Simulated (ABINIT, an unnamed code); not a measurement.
# Quasiparticle gap of BN (Qingsongite) in ABINIT, part 2 of 3

Aim: the G0W0 gap of BN (Qingsongite) on LDA, step by step.

ABINIT 10.8.3.22 (patched build); LDA and many-body steps on it, plane waves. Known limits of the many-body steps: not at the basis limit; coarse k mesh.

So far. Step 2 (Ground state): The gap is indirect, with the least direct gap 4.33 eV higher.

## (3) Bands along the symmetry lines

Level of this step: DFT, LDA, plane waves, norm-conserving pseudopotentials (ABINIT).

The cheap functional maps the bands first; the places of the edges decide which points the dearer methods must see.

Input file run.abi:

```
acell 3*1.0 Angstrom
rprim 
  -0.000000000000 1.807500000000 1.807500000000
  1.807500000000 0.000000000000 1.807500000000
  1.807500000000 1.807500000000 -0.000000000000
ntypat 2
znucl 5 7
natom 2
typat 1 2
xred 
  0.000000000000 0.000000000000 0.000000000000
  0.250000000000 0.250000000000 0.250000000000
pp_dirpath "pseudos"
pseudos "B.upf, N.upf"
ecut 36
iscf -2
irdden 1
kptopt 0
nkpt 50
kpt 
  0.00000000 0.00000000 0.00000000
  -0.06250000 -0.06250000 0.00000000
  -0.12500000 -0.12500000 0.00000000
  -0.18750000 -0.18750000 0.00000000
  -0.25000000 -0.25000000 0.00000000
  -0.31250000 -0.31250000 0.00000000
  -0.37500000 -0.37500000 0.00000000
  -0.43750000 -0.43750000 0.00000000
  -0.50000000 -0.50000000 0.00000000
  -0.48437500 -0.48437500 0.03125000
  -0.46875000 -0.46875000 0.06250000
  -0.45312500 -0.45312500 0.09375000
  -0.43750000 -0.43750000 0.12500000
  -0.42187500 -0.42187500 0.15625000
  -0.40625000 -0.40625000 0.18750000
  -0.39062500 -0.39062500 0.21875000
  -0.37500000 -0.37500000 0.25000000
  -0.37500000 0.00000000 0.37500000
  -0.32812500 0.00000000 0.32812500
  -0.28125000 0.00000000 0.28125000
  -0.23437500 0.00000000 0.23437500
  -0.18750000 0.00000000 0.18750000
  -0.14062500 0.00000000 0.14062500
  -0.09375000 0.00000000 0.09375000
  -0.04687500 0.00000000 0.04687500
  0.00000000 0.00000000 0.00000000
  0.00000000 0.00000000 0.06250000
  0.00000000 0.00000000 0.12500000
  0.00000000 0.00000000 0.18750000
  0.00000000 0.00000000 0.25000000
  0.00000000 0.00000000 0.31250000
  0.00000000 0.00000000 0.37500000
  0.00000000 0.00000000 0.43750000
  -0.00000000 -0.00000000 0.50000000
  -0.06250000 -0.03125000 0.46875000
  -0.12500000 -0.06250000 0.43750000
  -0.18750000 -0.09375000 0.40625000
  -0.25000000 -0.12500000 0.37500000
  -0.31250000 -0.15625000 0.34375000
  -0.37500000 -0.18750000 0.31250000
  -0.43750000 -0.21875000 0.28125000
  -0.50000000 -0.25000000 0.25000000
  -0.50000000 -0.28125000 0.21875000
  -0.50000000 -0.31250000 0.18750000
  -0.50000000 -0.34375000 0.15625000
  -0.50000000 -0.37500000 0.12500000
  -0.50000000 -0.40625000 0.09375000
  -0.50000000 -0.43750000 0.06250000
  -0.50000000 -0.46875000 0.03125000
  -0.50000000 -0.50000000 0.00000000
istwfk *1
nband 11
nbdbuf 2
tolwfr 1e-08
nstep 40
prtwf 0
prtvol 0
indata_prefix "in"
outdata_prefix "out"
tmpdata_prefix "tmp"
```

Started as:

```sh
abinit run.abi > log
```

Numbers of over 12 decimals in the logs are rounded to 6 here.

What it wrote:

```text
.Version 10.8.3.22 of ABINIT. v10.8.2 released Aug 2026.

 Symmetries : space group F-4 3 m (#216); Bravais cF (face-center cubic)
[... echo of the input left out ...]
== DATASET  1 ==================================================================
-   mpi_nproc: 1, omp_nthreads: -1 (-1 if OMP is not activated)

--- !DatasetInfo
iteration_state: {dtset: 1, }
dimensions: {natom: 2, nkpt: 50, mband: 11, nsppol: 1, nspinor: 1, nspden: 1, mpw: 869, }
cutoff_energies: {ecut:  36.0, pawecutdg:  -1.0, }
electrons: {nelect:   8.00000000E+00, charge:   0.00000000E+00, occopt:   1.00000000E+00, tsmear:   1.00000000E-02, }

 Real(R)+Recip(G) space primitive vectors, cartesian coordinates (Bohr,Bohr^-1):
 R(1)=  0.0000000  3.4156800  3.4156800  G(1)= -0.1463837  0.1463837  0.1463837
 R(2)=  3.4156800  0.0000000  3.4156800  G(2)=  0.1463837 -0.1463837  0.1463837
 R(3)=  3.4156800  3.4156800  0.0000000  G(3)=  0.1463837  0.1463837 -0.1463837
 Unit cell volume ucvol=  7.9700586E+01 bohr^3
 Angles (23,13,12)=  6.00000000E+01  6.00000000E+01  6.00000000E+01 degrees

 getcut: wavevector=  0.0000  0.0000  0.0000  ngfft=  30  30  30
         ecut(hartree)=     36.000   => boxcut(ratio)=   2.30194

 getcut : COMMENT -
  Note that boxcut > 2.2 ; recall that boxcut=Gcut(box)/Gcut(sphere) = 2
  is sufficient for exact treatment of convolution.
  Such a large boxcut is a waste : you could raise ecut
  e.g. ecut=   47.690509 Hartrees makes boxcut=2

--- Pseudopotential description ------------------------------------------------
- B Generated using ONCVPSP code by D. R. Hamann
-  5.00000   3.00000  180309                  znucl, zion, pspdat
12 -1012 1 -1 1498                            pspcod,pspxc,lmax,lloc,mmax
     nproj     2     2
  pspatm : epsatm=    3.19369156
         --- l  ekb(1:nproj) -->
             0    8.437831    1.245441
             1   -3.670611   -0.766497
 pspatm: atomic psp has been read  and splines computed

- N Generated using ONCVPSP code by D. R. Hamann
-  7.00000   5.00000  180309                  znucl, zion, pspdat
12 -1012 1 -1 1058                            pspcod,pspxc,lmax,lloc,mmax
     nproj     2     2
  pspatm : epsatm=    5.30777321
         --- l  ekb(1:nproj) -->
             0    7.408032    0.617798
[...]
pspatm: atomic psp has been read  and splines computed

--------------------------------------------------------------------------------

================================================================================
 prteigrs : about to open file out_EIG
 Non-SCF case, kpt    1 (  0.00000  0.00000  0.00000), residuals and eigenvalues=
  3.45E-09  1.57E-09  3.38E-09  4.72E-09  1.44E-09  2.62E-09  5.34E-09  7.21E-09
[...]
-4.4300E-01  2.9421E-01  2.9421E-01  2.9421E-01  6.1568E-01  6.1568E-01
  6.1568E-01  6.7793E-01  1.1937E+00  1.3299E+00  1.3303E+00
[...]
2.23E-09  5.37E-10  7.67E-10  4.38E-09  4.19E-09  3.48E-09  5.05E-09  6.50E-09
[...]
-4.2437E-01  2.4954E-01  2.5311E-01  2.5311E-01  5.9149E-01  6.7162E-01
  6.7162E-01  7.1887E-01  1.0590E+00  1.2391E+00  1.3585E+00
[...]
Non-SCF case, kpt   49 ( -0.50000 -0.46875  0.03125), residuals and eigenvalues=
[...]
-2.3425E-01 -3.1224E-02  1.1029E-01  1.1091E-01  4.6209E-01  6.3842E-01
  9.4057E-01  9.4370E-01  1.0445E+00  1.2817E+00  1.5206E+00
 Non-SCF case, kpt   50 ( -0.50000 -0.50000  0.00000), residuals and eigenvalues=
[...]
-2.3467E-01 -3.2205E-02  1.1301E-01  1.1301E-01  4.5664E-01  6.3432E-01
  9.4437E-01  9.4437E-01  1.0467E+00  1.2848E+00  1.5303E+00

--- !ResultsGS
iteration_state: {dtset: 1, }
comment   : Summary of ground state results
lattice_vectors:
- [ -0.0000000,   3.4156800,   3.4156800, ]
- [  3.4156800,   0.0000000,   3.4156800, ]
- [  3.4156800,   3.4156800,  -0.0000000, ]
lattice_lengths: [   4.83050,    4.83050,    4.83050, ]
lattice_angles: [ 60.000,  60.000,  60.000, ] # degrees, (23, 13, 12)
lattice_volume:   7.9700586E+01
convergence: {deltae:  0.000E+00, res2:  0.000E+00, residm:  9.986E-09, diffor:  0.000E+00, }
etotal    :  -1.34252798E+01
entropy   :   0.00000000E+00
fermie    :   2.94210603E-01
cartesian_stress_tensor: null
pressure_GPa: null
xred      :
- [  0.0000E+00,   0.0000E+00,   0.0000E+00,  B]
- [  2.5000E-01,   2.5000E-01,   2.5000E-01,  N]
cartesian_forces: null
force_length_stats: {min: null, max: null, mean: null, }

 Integrated electronic density in atomic spheres:
 ------------------------------------------------
 Atom  Sphere_radius  Integrated_density
[...]
================================================================================

 ----iterations are completed or convergence reached----

 Mean square residual over all n,k,spin=   41.460E-10; max=  99.855E-10
 reduced coordinates (array xred) for    2 atoms
[...]
cartesian coordinates (angstrom) at end:
    1      0.000000     0.000000     0.000000
    2      0.903750     0.903750     0.903750
 length scales=  1.889726125908  1.889726125908  1.889726125908 bohr
              =  1.000000000000  1.000000000000  1.000000000000 angstroms
 prteigrs : about to open file out_EIG
 Eigenvalues (hartree) for nkpt=  50  k points:
 kpt#   1, nband= 11, wtk=  1.00000, kpt=  0.0000  0.0000  0.0000 (reduced coord)
[...]
kpt#   2, nband= 11, wtk=  1.00000, kpt= -0.0625 -0.0625  0.0000 (reduced coord)
[...]
kpt#   3, nband= 11, wtk=  1.00000, kpt= -0.1250 -0.1250  0.0000 (reduced coord)
[...]
kpt#  49, nband= 11, wtk=  1.00000, kpt= -0.5000 -0.4687  0.0313 (reduced coord)
  -0.23425   -0.03122    0.11029    0.11091    0.46209    0.63842    0.94057    0.94370
   1.04447    1.28171    1.52061
 kpt#  50, nband= 11, wtk=  1.00000, kpt= -0.5000 -0.5000  0.0000 (reduced coord)
  -0.23467   -0.03220    0.11301    0.11301    0.45664    0.63432    0.94437    0.94437
   1.04666    1.28481    1.53025

== END DATASET(S) ==============================================================
================================================================================

 -outvars: echo values of variables after computation  --------
            nband          11
             nkpt          50
          spgroup         216
 [... the other variables as echoed above ...]

 Calculation completed.
```

Numbers from this step:

* gap: 4.420 eV
* k of the valence top: 0, 0, 0
* k of the conduction bottom: -0.5, -0.5, 0
* least direct gap: 8.748 eV

The gap is 4.420 eV, as in the run before at this level.

The electronic bands at the labelled points (eV, zero at the top of the highest filled band; v1 is the highest filled band, c1 the lowest empty one):

| point | v4 | v3 | v2 | v1 | c1 | c2 | c3 | c4 |
| --- | --- | --- | --- | --- | --- | --- | --- | --- |
| Γ | -20.06 | 0.00 | 0.00 | 0.00 | 8.75 | 8.75 | 8.75 | 10.44 |
| halfway | -18.09 | -3.90 | -3.03 | -3.03 | 6.75 | 11.56 | 13.32 | 13.32 |
| X | -14.39 | -8.88 | -4.93 | -4.93 | 4.42 | 9.25 | 17.69 | 17.69 |
| halfway | -14.31 | -8.67 | -6.00 | -4.72 | 5.37 | 10.19 | 17.12 | 17.35 |
| U | -14.29 | -8.07 | -7.73 | -4.10 | 6.87 | 12.84 | 15.66 | 16.53 |
| jump to K | -14.29 | -8.07 | -7.73 | -4.10 | 6.87 | 12.84 | 15.66 | 16.53 |
| halfway | -17.86 | -5.70 | -3.92 | -1.13 | 10.62 | 10.63 | 11.11 | 13.51 |
| Γ | -20.06 | 0.00 | 0.00 | 0.00 | 8.75 | 8.75 | 8.75 | 10.44 |
| halfway | -18.57 | -5.45 | -1.13 | -1.13 | 9.68 | 10.26 | 10.26 | 13.47 |
| L | -15.77 | -10.71 | -1.95 | -1.95 | 10.27 | 10.64 | 10.64 | 15.01 |
| halfway | -15.06 | -9.71 | -4.81 | -3.47 | 9.49 | 11.18 | 14.31 | 15.62 |
| W | -14.06 | -7.51 | -7.02 | -6.56 | 9.48 | 13.27 | 14.36 | 14.68 |
| halfway | -14.23 | -8.46 | -5.81 | -5.73 | 6.47 | 10.90 | 16.08 | 17.24 |
| X | -14.39 | -8.88 | -4.93 | -4.93 | 4.42 | 9.25 | 17.69 | 17.69 |

The electronic bands as a text plot (rows in eV, shown from -8.0 to 10.4 only):

```
   10.0 |  ++     +    +      ++ ++++      +++++++++++        ++
    9.3 | +        ++++     ++     +++  ++++          ++++++    +
    8.5 |++                          +++                    +
    7.7 |  +++             +
    7.0 |     ++          +
    6.2 |       ++       +                                   +
    5.4 |         +    ++                                     +
    4.7 |          ++++                                        ++
    3.9 |
    3.1 |
    2.4 |
    1.6 |
    0.8 |
    0.1 |**                        ******
   -0.7 | *                      **  *  ****
   -1.5 |  **                 ***  **    ** ****
   -2.2 |    *                   ****           *****
   -3.0 |     **            **                      **
   -3.8 |     ****        **    ***        *         **
   -4.5 |         *** ****                            **
   -5.3 |       **   **       **            *           *     ***
   -6.1 |              **   **  *                      * *  **
   -6.8 |         *           **                        ****
   -7.6 |                ***                 **          ****
         Γ           X  U|K            Γ         L        W     X
```

## (4) Empty states on the mesh, 6×6×6 mesh, 85 bands

The sums over transitions need many empty states on a uniform mesh; this step solves for them.

Input file run.abi:

```
acell 3*1.0 Angstrom
rprim 
  -0.000000000000 1.807500000000 1.807500000000
  1.807500000000 0.000000000000 1.807500000000
  1.807500000000 1.807500000000 -0.000000000000
ntypat 2
znucl 5 7
natom 2
typat 1 2
xred 
  0.000000000000 0.000000000000 0.000000000000
  0.250000000000 0.250000000000 0.250000000000
pp_dirpath "pseudos"
pseudos "B.upf, N.upf"
ecut 36
ngkpt 6 6 6
nshiftk 1
shiftk 0 0 0
kptopt 1
chksymbreak 0
iscf -2
irdden 1
istwfk *1
nband 85
nbdbuf 6
tolwfr 1e-09
nstep 60
prtvol 0
indata_prefix "in"
outdata_prefix "out"
tmpdata_prefix "tmp"
```

Started as:

```sh
abinit run.abi > log
```

What it wrote:

```text
.Version 10.8.3.22 of ABINIT. v10.8.2 released Aug 2026.

 Symmetries : space group F-4 3 m (#216); Bravais cF (face-center cubic)
[... echo of the input left out ...]
== DATASET  1 ==================================================================
-   mpi_nproc: 1, omp_nthreads: -1 (-1 if OMP is not activated)

--- !DatasetInfo
iteration_state: {dtset: 1, }
dimensions: {natom: 2, nkpt: 16, mband: 85, nsppol: 1, nspinor: 1, nspden: 1, mpw: 869, }
cutoff_energies: {ecut:  36.0, pawecutdg:  -1.0, }
electrons: {nelect:   8.00000000E+00, charge:   0.00000000E+00, occopt:   1.00000000E+00, tsmear:   1.00000000E-02, }

 Real(R)+Recip(G) space primitive vectors, cartesian coordinates (Bohr,Bohr^-1):
 R(1)=  0.0000000  3.4156800  3.4156800  G(1)= -0.1463837  0.1463837  0.1463837
 R(2)=  3.4156800  0.0000000  3.4156800  G(2)=  0.1463837 -0.1463837  0.1463837
 R(3)=  3.4156800  3.4156800  0.0000000  G(3)=  0.1463837  0.1463837 -0.1463837
 Unit cell volume ucvol=  7.9700586E+01 bohr^3
 Angles (23,13,12)=  6.00000000E+01  6.00000000E+01  6.00000000E+01 degrees

 getcut: wavevector=  0.0000  0.0000  0.0000  ngfft=  30  30  30
         ecut(hartree)=     36.000   => boxcut(ratio)=   2.30194

 getcut : COMMENT -
  Note that boxcut > 2.2 ; recall that boxcut=Gcut(box)/Gcut(sphere) = 2
  is sufficient for exact treatment of convolution.
  Such a large boxcut is a waste : you could raise ecut
  e.g. ecut=   47.690509 Hartrees makes boxcut=2

--- Pseudopotential description ------------------------------------------------
- B Generated using ONCVPSP code by D. R. Hamann
-  5.00000   3.00000  180309                  znucl, zion, pspdat
12 -1012 1 -1 1498                            pspcod,pspxc,lmax,lloc,mmax
     nproj     2     2
  pspatm : epsatm=    3.19369156
         --- l  ekb(1:nproj) -->
             0    8.437831    1.245441
             1   -3.670611   -0.766497
 pspatm: atomic psp has been read  and splines computed

- N Generated using ONCVPSP code by D. R. Hamann
-  7.00000   5.00000  180309                  znucl, zion, pspdat
12 -1012 1 -1 1058                            pspcod,pspxc,lmax,lloc,mmax
     nproj     2     2
  pspatm : epsatm=    5.30777321
         --- l  ekb(1:nproj) -->
             0    7.408032    0.617798
[...]
pspatm: atomic psp has been read  and splines computed

--------------------------------------------------------------------------------

================================================================================
 prteigrs : about to open file out_EIG
 Non-SCF case, kpt    1 (  0.00000  0.00000  0.00000), residuals and eigenvalues=
  1.33E-10  4.96E-11  6.55E-11  7.38E-11  7.19E-11  3.99E-10  8.46E-10  3.62E-10
  2.22E-10  1.66E-10  8.83E-10  1.50E-10  3.60E-10  8.79E-10  8.09E-10  1.15E-10
  1.94E-10  7.66E-10  7.22E-11  3.76E-10  9.15E-10  1.83E-10  4.45E-10  1.01E-10
[...]
1.16E-07  1.67E-07  9.77E-10  5.68E-06  3.62E-05
 -4.4300E-01  2.9421E-01  2.9421E-01  2.9421E-01  6.1568E-01  6.1568E-01
  6.1568E-01  6.7793E-01  1.1937E+00  1.3294E+00  1.3294E+00  1.3316E+00
  1.3316E+00  1.3316E+00  1.5911E+00  2.0094E+00  2.0094E+00  2.0094E+00
[...]
7.3582E+00  7.3907E+00  7.3907E+00  7.3907E+00  7.4119E+00  7.4119E+00
  7.4119E+00  7.5087E+00  7.5087E+00  7.5087E+00  7.6175E+00  7.6176E+00
  7.6221E+00
 prteigrs : prtvol=0 or 1, do not print more k-points.

--- !ResultsGS
iteration_state: {dtset: 1, }
comment   : Summary of ground state results
lattice_vectors:
- [ -0.0000000,   3.4156800,   3.4156800, ]
- [  3.4156800,   0.0000000,   3.4156800, ]
- [  3.4156800,   3.4156800,  -0.0000000, ]
lattice_lengths: [   4.83050,    4.83050,    4.83050, ]
lattice_angles: [ 60.000,  60.000,  60.000, ] # degrees, (23, 13, 12)
lattice_volume:   7.9700586E+01
convergence: {deltae:  0.000E+00, res2:  0.000E+00, residm:  9.950E-10, diffor:  0.000E+00, }
etotal    :  -1.34252798E+01
entropy   :   0.00000000E+00
fermie    :   2.94210603E-01
cartesian_stress_tensor: null
pressure_GPa: null
xred      :
- [  0.0000E+00,   0.0000E+00,   0.0000E+00,  B]
- [  2.5000E-01,   2.5000E-01,   2.5000E-01,  N]
cartesian_forces: null
force_length_stats: {min: null, max: null, mean: null, }

 Integrated electronic density in atomic spheres:
 ------------------------------------------------
 Atom  Sphere_radius  Integrated_density
[...]
================================================================================

 ----iterations are completed or convergence reached----

 Mean square residual over all n,k,spin=   40.531E-11; max=  99.500E-11
 reduced coordinates (array xred) for    2 atoms
       0.000000000000      0.000000000000      0.000000000000
       0.250000000000      0.250000000000      0.250000000000

 cartesian coordinates (angstrom) at end:
    1      0.000000     0.000000     0.000000
    2      0.903750     0.903750     0.903750
 length scales=  1.889726125908  1.889726125908  1.889726125908 bohr
              =  1.000000000000  1.000000000000  1.000000000000 angstroms
 prteigrs : about to open file out_EIG
 Eigenvalues (hartree) for nkpt=  16  k points:
 kpt#   1, nband= 85, wtk=  0.00463, kpt=  0.0000  0.0000  0.0000 (reduced coord)
[...]
6.42322    6.42322    6.42322    6.57062    6.90154    6.90154    6.90154    7.35821
   7.35821    7.39067    7.39067    7.39067    7.41187    7.41187    7.41187    7.50867
   7.50867    7.50867    7.61745    7.61761    7.62209
 prteigrs : prtvol=0 or 1, do not print more k-points.

== END DATASET(S) ==============================================================
================================================================================

 -outvars: echo values of variables after computation  --------
            nband          85
             nkpt          16
          spgroup         216
 [... the other variables as echoed above ...]

 Calculation completed.
```

This step gave:

```yaml
gap: 4.420 eV
k_of_the_valence_top: 0, 0, 0
k_of_the_conduction_bottom: 0.5, 0.5, 0
least_direct_gap: 8.748 eV
k_points_computed: 16
lowest_point_of_the_top_converged_band_above_the_valence_top: 178.8490 eV
```

On this mesh the gap is 4.420 eV.

(Continued in part 3 of 3.)

[Paths, hosts, dates, memory and timing lines, banners, echoed tables and standing remarks are left out of the program output.]

[Logs are printed without paths, hosts, clocks, repeated set-up lines and the standing remarks that a program may print on its own settings, such as how far it seeks lower states.]

[Runs of the session that timed out or met a known fault of the program may be left out.]

[Hosts, paths, dates, database ids (printed as entryN), source tags and the programs' standing remarks are cut or masked in the printed files.]

[G0W0 gaps are taken among the corrected bands and points alone; a level outside them can change the order at an edge.]

[Where the unnamed code stands beside ABINIT at settings called matched, ABINIT's density can come from a denser mesh and the files from another edition; pairs whose starting gaps differed by over 0.03 eV were left out, so agreement reads better than it is.]
